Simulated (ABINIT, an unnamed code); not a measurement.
# CsH (Fm-3m): third-order response

Wanted: vibrational spectra of CsH (Fm-3m) from linear and non-linear response.

Method: DFT LDA, scalar-relativistic, plane waves, PseudoDojo norm-conserving pseudopotentials, in ABINIT 10.8.3.

The database entry behind the starting cell differs from later determinations by our own check (0.1 to 0.3 % short, probably kX units), so it need not match the best structure at ambient conditions.

## 1. The structure

Symmetry: Fm-3m, No. 225, cubic system. Conventional cell: a = 6.100 Å, b = 6.100 Å, c = 6.100 Å, α = 90.00°, β = 90.00°, γ = 90.00°. Cs has 6 H at 3.05 Å nearest. Nearest to H lie 6 Cs at 3.05 Å. Farther neighbours are not listed.

## 2. Relaxing the cell and atoms

The harmonic expansion starts where the forces on the atoms vanish, and stress shifts the frequencies, so cell and atoms are relaxed with tight thresholds.

The starting cell comes from a relaxation made beforehand in the unnamed code (LDA, PseudoDojo NC).

Contents of relax.abi:

```
# relaxation
ionmov 2
optcell 2
ecutsm 0.5
dilatmx 1.08
ntime 40
tolmxf 1.0d-05
tolvrs 1.0d-14
prtwf 0
prtden 0
chksymtnons 0

# basis, mesh and filling
ecut 31.0
ngkpt 6 6 6
nshiftk 1
shiftk 0.0 0.0 0.0
istwfk *1
occopt 1
nband 5
nstep 100
diemac 9.0
prtebands 0
prtgsr 0

# cell and atoms
acell 8.151201906 8.151201906 8.151201906
rprim 
    -0.7071067812 0.0 0.7071067812
    0.0 0.7071067812 0.7071067812
    -0.7071067812 0.7071067812 0.0
ntypat 2
znucl 55 1
natom 2
typat 1 2
xred 
    0.0 0.0 0.0
    0.5 0.5 0.5
pp_dirpath "./pseudo"
pseudos "Cs.upf, H.upf"
```

Command:

```console
$ OMP_NUM_THREADS=1 mpirun -n 2 abinit relax.abi > relax.log
```

Numbers of over 12 decimals in the logs are rounded to 6 here.

relax.abo, the main output file:

```text
[banners, grids, parts of the stress and lines that vanish by symmetry left out]
- input  file    -> relax.abi
- output file    -> relax.abo
- root for input  files -> relaxi
[...]
Symmetries : space group Fm -3 m (#225); Bravais cF (face-center cubic)
[...]
mpw =        3996          nfft =      110592          nkpt =          16
[...]
== DATASET  1 ==================================================================
[...]
cutoff_energies: {ecut:  31.0, pawecutdg:  -1.0, }
[...]
ETOT  1  -23.991222054484    -2.399E+01 3.428E-02 2.064E+02
 ETOT  2  -24.028188999738    -3.697E-02 1.309E-05 1.451E+00
 ETOT  3  -24.028245225818    -5.623E-05 1.689E-06 8.454E-02
 ETOT  4  -24.028248971861    -3.746E-06 2.231E-07 2.675E-04
 ETOT  5  -24.028249039518    -6.766E-08 1.074E-08 1.056E-04
[...]
At SCF step   13       vres2   =  9.52E-16 < tolvrs=  1.00E-14 =>converged.
[...]
sigma(1 1)=  1.05718988E-06  sigma(3 2)=  0.00000000E+00
  sigma(2 2)=  1.05718988E-06  sigma(3 1)=  0.00000000E+00
  sigma(3 3)=  1.05718988E-06  sigma(2 1)=  0.00000000E+00
[...]
convergence: {deltae:  6.324E-13, res2:  9.520E-16, residm:  1.154E-17, diffor: null, }
etotal    :  -2.40282491E+01
[...]
ETOT  1  -24.028249086287    -2.403E+01 1.979E-09 6.055E-05
[...]
At SCF step    7       vres2   =  3.19E-15 < tolvrs=  1.00E-14 =>converged.
[...]
sigma(1 1)=  1.01820283E-06  sigma(3 2)=  0.00000000E+00
  sigma(2 2)=  1.01820283E-06  sigma(3 1)=  0.00000000E+00
  sigma(3 3)=  1.01820283E-06  sigma(2 1)=  0.00000000E+00
[...]
convergence: {deltae:  7.638E-13, res2:  3.185E-15, residm:  1.646E-17, diffor: null, }
etotal    :  -2.40282491E+01
[...]
ETOT  1  -24.028247316508    -2.403E+01 1.517E-02 4.090E-02
[...]
ETOT  9  -24.028249573647     2.807E-13 4.776E-15 1.309E-13
 ETOT 10  -24.028249573648    -2.345E-13 2.583E-14 5.212E-16
 At SCF step   10       vres2   =  5.21E-16 < tolvrs=  1.00E-14 =>converged.
[...]
sigma(1 1)=  4.60624170E-09  sigma(3 2)=  0.00000000E+00
  sigma(2 2)=  4.60624170E-09  sigma(3 1)=  0.00000000E+00
  sigma(3 3)=  4.60624170E-09  sigma(2 1)=  0.00000000E+00
[...]
convergence: {deltae: -2.345E-13, res2:  5.212E-16, residm:  2.583E-14, diffor: null, }
etotal    :  -2.40282496E+01
[...]
At Broyd/MD step   3, gradients are converged :
[...]
sigma(1 1)=  4.60624170E-09  sigma(3 2)=  0.00000000E+00
  sigma(2 2)=  4.60624170E-09  sigma(3 1)=  0.00000000E+00
  sigma(3 3)=  4.60624170E-09  sigma(2 1)=  0.00000000E+00
[...]
- sigma(1 1)=  1.35520310E-04  sigma(3 2)=  0.00000000E+00
- sigma(2 2)=  1.35520310E-04  sigma(3 1)=  0.00000000E+00
- sigma(3 3)=  1.35520310E-04  sigma(2 1)=  0.00000000E+00
[...]
fcart     -0.0000000000E+00 -0.0000000000E+00 -0.0000000000E+00
           strten      4.6062417023E-09  4.6062417025E-09  4.6062417017E-09
================================================================================

[key lines of the parts left out:]
pressure_GPa:  -1.3552E-04
Total energy (etotal) [Ha]= -2.40282495736476E+01
```

Elapsed: 31 s, on 2 MPI ranks of Arm Neoverse N1, shared host; 62 s of CPU time.

Little changed from the start: no atom moved by 0.005 Å and no cell edge by 0.1 %.

Numbers from this step:

| Item | Value |
| --- | --- |
| volume per atom | 28.30 Å³ |
| pressure | -1.36e-4 GPa |

The volume changes by -0.3 % from the cell with which this run began.

## 3. Ground state

First-order wavefunctions inherit every error of the ground state, hence the very tight tolvrs. The mesh is shifted off Γ, since shifted meshes converge sums over the zone faster.

Contents of gs.abi:

```
# ground state
tolvrs 1.0d-16
prtden 1
prtwf 1

# basis, mesh and filling
ecut 31.0
ngkpt 4 4 4
nshiftk 4
shiftk 
    0.5 0.5 0.5
    0.5 0.0 0.0
    0.0 0.5 0.0
    0.0 0.0 0.5
istwfk *1
occopt 1
nband 5
nstep 100
diemac 9.0
prtebands 0
prtgsr 0

# cell and atoms
acell 8.144209113 8.144209113 8.144209113
rprim 
    -0.7071067812 0.0 0.7071067812
    0.0 0.7071067812 0.7071067812
    -0.7071067812 0.7071067812 0.0
ntypat 2
znucl 55 1
natom 2
typat 1 2
xred 
    0.0 0.0 0.0
    0.5 0.5 0.5
pp_dirpath "./pseudo"
pseudos "Cs.upf, H.upf"
```

Command:

```console
$ OMP_NUM_THREADS=1 mpirun -n 2 abinit gs.abi > gs.log
```

gs.abo, the main output file:

```text
[banners, grids, parts of the stress and lines that vanish by symmetry left out]
- input  file    -> gs.abi
- output file    -> gs.abo
- root for input  files -> gsi
[...]
Symmetries : space group Fm -3 m (#225); Bravais cF (face-center cubic)
[...]
mpw =        3165          nfft =       91125          nkpt =          10
[...]
== DATASET  1 ==================================================================
[...]
cutoff_energies: {ecut:  31.0, pawecutdg:  -1.0, }
[...]
ETOT  1  -24.003240389927    -2.400E+01 1.161E-02 2.294E+02
 ETOT  2  -24.027634938617    -2.439E-02 1.352E-05 3.388E+00
 ETOT  3  -24.028272185142    -6.372E-04 1.425E-05 2.365E-01
 ETOT  4  -24.028289199766    -1.701E-05 8.677E-07 3.727E-04
 ETOT  5  -24.028289260102    -6.034E-08 2.230E-08 6.430E-05
[...]
ETOT 14  -24.028289267239     3.268E-13 2.705E-19 8.706E-16
 ETOT 15  -24.028289267240    -1.517E-12 2.158E-20 7.847E-17
 At SCF step   15       vres2   =  7.85E-17 < tolvrs=  1.00E-16 =>converged.
[...]
sigma(1 1)=  1.50864818E-06  sigma(3 2)=  0.00000000E+00
  sigma(2 2)=  1.50864818E-06  sigma(3 1)=  0.00000000E+00
  sigma(3 3)=  1.50864818E-06  sigma(2 1)=  0.00000000E+00
[...]
convergence: {deltae: -1.517E-12, res2:  7.847E-17, residm:  2.158E-20, diffor: null, }
etotal    :  -2.40282893E+01
[...]
sigma(1 1)=  1.50864818E-06  sigma(3 2)=  0.00000000E+00
  sigma(2 2)=  1.50864818E-06  sigma(3 1)=  0.00000000E+00
  sigma(3 3)=  1.50864818E-06  sigma(2 1)=  0.00000000E+00
[...]
- sigma(1 1)=  4.43859620E-02  sigma(3 2)=  0.00000000E+00
- sigma(2 2)=  4.43859620E-02  sigma(3 1)=  0.00000000E+00
- sigma(3 3)=  4.43859620E-02  sigma(2 1)=  0.00000000E+00
[...]
fcart     -0.0000000000E+00 -0.0000000000E+00 -0.0000000000E+00
           strten      1.5086481846E-06  1.5086481846E-06  1.5086481846E-06
================================================================================

[key lines of the parts left out:]
pressure_GPa:  -4.4386E-02
```

It took 12 s on 2 MPI ranks.

Read from the output:

* pressure: -0.04439 GPa

The cell stands at -0.044 GPa, close enough for phonons.

## 4. Empty bands

Empty bands on the ground state's density check that the gap assumed so far is there in this cell.

Contents of gap.abi:

```
# empty bands on the ground state's density
iscf -2
getden_filepath "gso_DEN"
tolwfr 1.0d-12
nbdbuf 2
prtwf 0

# basis, mesh and filling
ecut 31.0
ngkpt 6 6 6
nshiftk 1
shiftk 0.0 0.0 0.0
istwfk *1
occopt 1
nband 9
nstep 100
diemac 9.0
prtebands 0
prtgsr 0

# cell and atoms
acell 8.144209113 8.144209113 8.144209113
rprim 
    -0.7071067812 0.0 0.7071067812
    0.0 0.7071067812 0.7071067812
    -0.7071067812 0.7071067812 0.0
ntypat 2
znucl 55 1
natom 2
typat 1 2
xred 
    0.0 0.0 0.0
    0.5 0.5 0.5
pp_dirpath "./pseudo"
pseudos "Cs.upf, H.upf"
```

Command:

```console
$ OMP_NUM_THREADS=1 mpirun -n 2 abinit gap.abi > gap.log
```

gap.abo, the main output file:

```text
[banners, grids, parts of the stress and lines that vanish by symmetry left out]
- input  file    -> gap.abi
- output file    -> gap.abo
- root for input  files -> gapi
[...]
Symmetries : space group Fm -3 m (#225); Bravais cF (face-center cubic)
[...]
mpw =        3173          nfft =       91125          nkpt =          16
[...]
== DATASET  1 ==================================================================
[...]
cutoff_energies: {ecut:  31.0, pawecutdg:  -1.0, }
[...]
-outvars: echo values of variables after computation
            acell      8.1442091130E+00  8.1442091130E+00  8.1442091130E+00 Bohr
================================================================================
```

Wall time 16 s (2 MPI ranks).

This step gave:

```yaml
gap_on_the_k_mesh: 1.753 eV
```

In this cell the gap on the mesh is 1.8 eV, direct, so fixed occupations hold.

## 5. Linear response at Γ

The derivative of the wavefunctions by k comes first, since the response to a field is built on it; then the field and the displacements that symmetry doesn't supply are solved at q = 0. By the 2n+1 theorem the first-order wavefunctions also give third derivatives: Raman tensors and the non-linear susceptibility.

It reads the wavefunctions written in step 3.

Contents of dfpt_gamma.abi:

```
ndtset 3

# common to the responses
getwfk_filepath "gso_WFK"
kptopt 2
nqpt 1
qpt 0.0 0.0 0.0
asr 0
chneut 0

# d/dk
rfelfd1 2
rfdir1 1 1 1
iscf1 -3
tolwfr1 1.0d-20

# displacements, field
rfphon2 1
rfatpol2 1 2
rfdir2 1 1 1
rfelfd2 3
getddk2 1
tolvrs2 1.0d-10
prepanl2 1
prtden2 1

# third order
optdriver3 5
getden_filepath3 "gso_DEN"
get1den3 2
get1wf3 2
getddk3 1
d3e_pert1_elfd3 1
d3e_pert1_phon3 1
d3e_pert1_atpol3 1 2
d3e_pert1_dir3 1 1 1
d3e_pert2_elfd3 1
d3e_pert2_dir3 1 1 1
d3e_pert3_elfd3 1
d3e_pert3_dir3 1 1 1
usepead3 1
tolvrs3 1.0d-10

# basis, mesh and filling
ecut 31.0
ngkpt 4 4 4
nshiftk 4
shiftk 
    0.5 0.5 0.5
    0.5 0.0 0.0
    0.0 0.5 0.0
    0.0 0.0 0.5
istwfk *1
occopt 1
nband 5
nstep 100
diemac 9.0
prtebands 0
prtgsr 0

# cell and atoms
acell 8.144209113 8.144209113 8.144209113
rprim 
    -0.7071067812 0.0 0.7071067812
    0.0 0.7071067812 0.7071067812
    -0.7071067812 0.7071067812 0.0
ntypat 2
znucl 55 1
natom 2
typat 1 2
xred 
    0.0 0.0 0.0
    0.5 0.5 0.5
pp_dirpath "./pseudo"
pseudos "Cs.upf, H.upf"
```

Command:

```console
$ OMP_NUM_THREADS=1 mpirun -n 2 abinit dfpt_gamma.abi > dfpt_gamma.log
```

dfpt_gamma.abo, the main output file:

```text
[banners, grids, parts of the stress and lines that vanish by symmetry left out]
- input  file    -> dfpt_gamma.abi
- output file    -> dfpt_gamma.abo
- root for input  files -> dfpt_gammai
[...]
DATASET    1 : space group Fm -3 m (#225); Bravais cF (face-center cubic)
[...]
nfft =       91125          nkpt =         128
[...]
DATASET    2 : space group Fm -3 m (#225); Bravais cF (face-center cubic)
[...]
nfft =       91125          nkpt =         128
[...]
DATASET    3 : space group Fm -3 m (#225); Bravais cF (face-center cubic)
[...]
mpw =        3165          nfft =       91125          nkpt =         128
[...]
== DATASET  1 ==================================================================
[...]
cutoff_energies: {ecut:  31.0, pawecutdg:  -1.0, }
[...]
-  1.00000   1.00000  180309                  znucl, zion, pspdat
[...]
Perturbation : derivative vs k along direction   1
[...]
-ETOT  1  -10.127883197370     -1.013E+01 2.351E-02 0.000E+00
 ETOT  2  -10.133596722756     -5.714E-03 6.594E-04 0.000E+00
 ETOT  3  -10.133752546776     -1.558E-04 3.887E-05 0.000E+00
 ETOT  4  -10.133759639257     -7.092E-06 2.200E-06 0.000E+00
 ETOT  5  -10.133760044955     -4.057E-07 1.750E-07 0.000E+00
[...]
At SCF step   17   max residual=  9.86E-21 < tolwfr=  1.00E-20 =>converged.
[...]
Perturbation : derivative vs k along direction   2
[...]
-ETOT  1  -10.127883197227     -1.013E+01 2.351E-02 0.000E+00
[...]
At SCF step   17   max residual=  9.86E-21 < tolwfr=  1.00E-20 =>converged.
[...]
Perturbation : derivative vs k along direction   3
[...]
-ETOT  1  -10.127883197085     -1.013E+01 2.351E-02 0.000E+00
[...]
At SCF step   17   max residual=  9.86E-21 < tolwfr=  1.00E-20 =>converged.
[...]
1        1       1.9282960111   -0.0000000000
     1        2      -0.9641480055    0.0000000000
     1        3      -0.9641480055    0.0000000000
     2        1      -0.9641480055    0.0000000000
     2        2       1.9282960110    0.0000000000
     2        3       0.9641480055    0.0000000000
     3        1      -0.9641480055    0.0000000000
     3        2       0.9641480055    0.0000000000
     3        3       1.9282960111    0.0000000000
[...]
== DATASET  2 ==================================================================
[...]
cutoff_energies: {ecut:  31.0, pawecutdg:  -1.0, }
[...]
Perturbation : displacement of atom   1   along direction   1
[...]
-ETOT  1  0.865674     -6.194E+02 3.071E+00 5.514E+01
[...]
At SCF step   10       vres2   =  2.93E-12 < tolvrs=  1.00E-10 =>converged.
[...]
Perturbation : displacement of atom   2   along direction   1
[...]
-ETOT  1  0.776145     -6.261E+01 1.191E-01 1.332E+03
[...]
At SCF step   10       vres2   =  4.08E-11 < tolvrs=  1.00E-10 =>converged.
[...]
Perturbation : homogeneous electric field along direction   1
[...]
-ETOT  1  -62.504005452453     -6.250E+01 1.326E+00 1.991E+04
[...]
At SCF step   11       vres2   =  4.56E-11 < tolvrs=  1.00E-10 =>converged.
[...]
Perturbation : homogeneous electric field along direction   2
[...]
-ETOT  1  -62.504005451331     -6.250E+01 1.326E+00 1.991E+04
[...]
At SCF step   11       vres2   =  4.56E-11 < tolvrs=  1.00E-10 =>converged.
[...]
Perturbation : homogeneous electric field along direction   3
[...]
-ETOT  1  -62.504005450210     -6.250E+01 1.326E+00 1.991E+04
[...]
ETOT 10  -67.606791976561     -1.873E-10 1.658E-11 1.594E-09
 ETOT 11  -67.606791976571     -9.891E-12 1.228E-12 4.556E-11
 At SCF step   11       vres2   =  4.56E-11 < tolvrs=  1.00E-10 =>converged.
[...]
Dielectric tensor, in cartesian coordinates,
[...]
1    4   1    4         3.4912383341        -0.0000000000
   1    4   2    4        -0.0000000000        -0.0000000000
   1    4   3    4        -0.0000000000        -0.0000000000
   2    4   1    4        -0.0000000000        -0.0000000000
   2    4   2    4         3.4912383341        -0.0000000000
   2    4   3    4        -0.0000000000        -0.0000000000
   3    4   1    4        -0.0000000000        -0.0000000000
   3    4   2    4         0.0000000000        -0.0000000000
   3    4   3    4         3.4912383341        -0.0000000000
  Effective charges, in cartesian coordinates,
[...]
1    1   1    4         1.1482670345         0.0000000000
   2    1   1    4         0.0000000000         0.0000000000
   3    1   1    4        -0.0000000000         0.0000000000
   1    2   1    4        -1.1271601225         0.0000000000
   2    2   1    4        -0.0000000000         0.0000000000
[...]
Effective charges, in cartesian coordinates,
[...]
2    4   1    2        -0.0000000000         0.0000000000
   3    4   1    2        -0.0000000000         0.0000000000
   1    4   2    2        -0.0000000000         0.0000000000
   2    4   2    2        -1.1271601353         0.0000000000
   3    4   2    2        -0.0000000000         0.0000000000
   1    4   3    2         0.0000000000         0.0000000000
   2    4   3    2        -0.0000000000         0.0000000000
   3    4   3    2        -1.1271601353         0.0000000000
  Phonon wavevector (reduced coordinates) :  0.00000  0.00000  0.00000
 Phonon energies in Hartree :
[...]
Phonon frequencies in cm-1    :
-  7.953595E-02  7.953650E-02  7.953816E-02  4.541228E+02  4.541228E+02
-  4.541228E+02
  Phonon at Gamma, with non-analyticity in the
[...]
Phonon energies in Hartree :
[...]
Phonon frequencies in cm-1    :
-  7.953595E-02  7.953650E-02  5.772649E-01  4.541228E+02  4.541228E+02
-  7.228853E+02
  Phonon at Gamma, with non-analyticity in the
[...]
Phonon energies in Hartree :
[...]
Phonon frequencies in cm-1    :
-  7.953595E-02  7.953816E-02  5.772647E-01  4.541228E+02  4.541228E+02
-  7.228853E+02
  Phonon at Gamma, with non-analyticity in the
[...]
Phonon energies in Hartree :
[...]
Phonon frequencies in cm-1    :
-  7.953650E-02  7.953816E-02  5.772646E-01  4.541228E+02  4.541228E+02
-  7.228853E+02
[...]
== DATASET  3 ==================================================================
[...]
cutoff_energies: {ecut:  31.0, pawecutdg:  -1.0, }
[...]
1          1       -0.000000000       -0.000000000       -0.000000000
[...]
1          2       -0.000000000       -0.000000000       -0.000000000
[...]
1          3       -0.000000000       -0.000000000       -0.000000000
[...]
2          1       -0.000000000       -0.000000000       -0.000000000
[...]
2          2       -0.000000000       -0.000000000       -0.000000000
[...]
2          3       -0.000000000       -0.000000000       -0.000000000
[...]
strten2     0.0000000000E+00  0.0000000000E+00  0.0000000000E+00
           strten3     0.0000000000E+00  0.0000000000E+00  0.0000000000E+00
================================================================================
```

Run time: 12 min. Hardware: 2 MPI ranks.

This step gave:

```
miss of the charge sum rule                                       : 0.02111 e
largest acoustic frequency at the zone centre before the sum rule : 0.08 cm⁻¹
highest optical zone-centre mode (no LO-TO term)                  : 454.1 cm⁻¹
lowest optical zone-centre mode                                   : 454.1 cm⁻¹
mean high-frequency dielectric constant                           : 3.491
largest Born charge in size (third of the trace)                  : 1.148 e
```

Born charge (rows field, columns displacement), before the sum rule (e), principal values of the symmetric part by kind of site:

```tsv
atom	atoms with these values	low	middle	high	mean
Cs1	1	1.15	1.15	1.15	1.15
H2	1	-1.13	-1.13	-1.13	-1.13
```

In full for H2:

```
-1.13  0.00  0.00
 0.00 -1.13  0.00
 0.00  0.00 -1.13
```

High-frequency dielectric tensor:

```
3.49 0.00 0.00
0.00 3.49 0.00
0.00 0.00 3.49
```

The acoustic modes at Γ come out as far as 0.1 cm⁻¹ from zero, where they should vanish, a small numerical error; the Born charges miss their sum rule by 0.021 e, which is fair.

[end of part 1 of 2]

[Host names and launcher messages were left out of these logs when they were recorded.]

[Logs are printed without paths, hosts, clocks, repeated set-up lines and the standing remarks that a program may print on its own settings, such as how far it seeks lower states.]

[Hosts, paths, dates, database ids (printed as entryN), source tags and the programs' standing remarks are cut or masked in the printed files.]
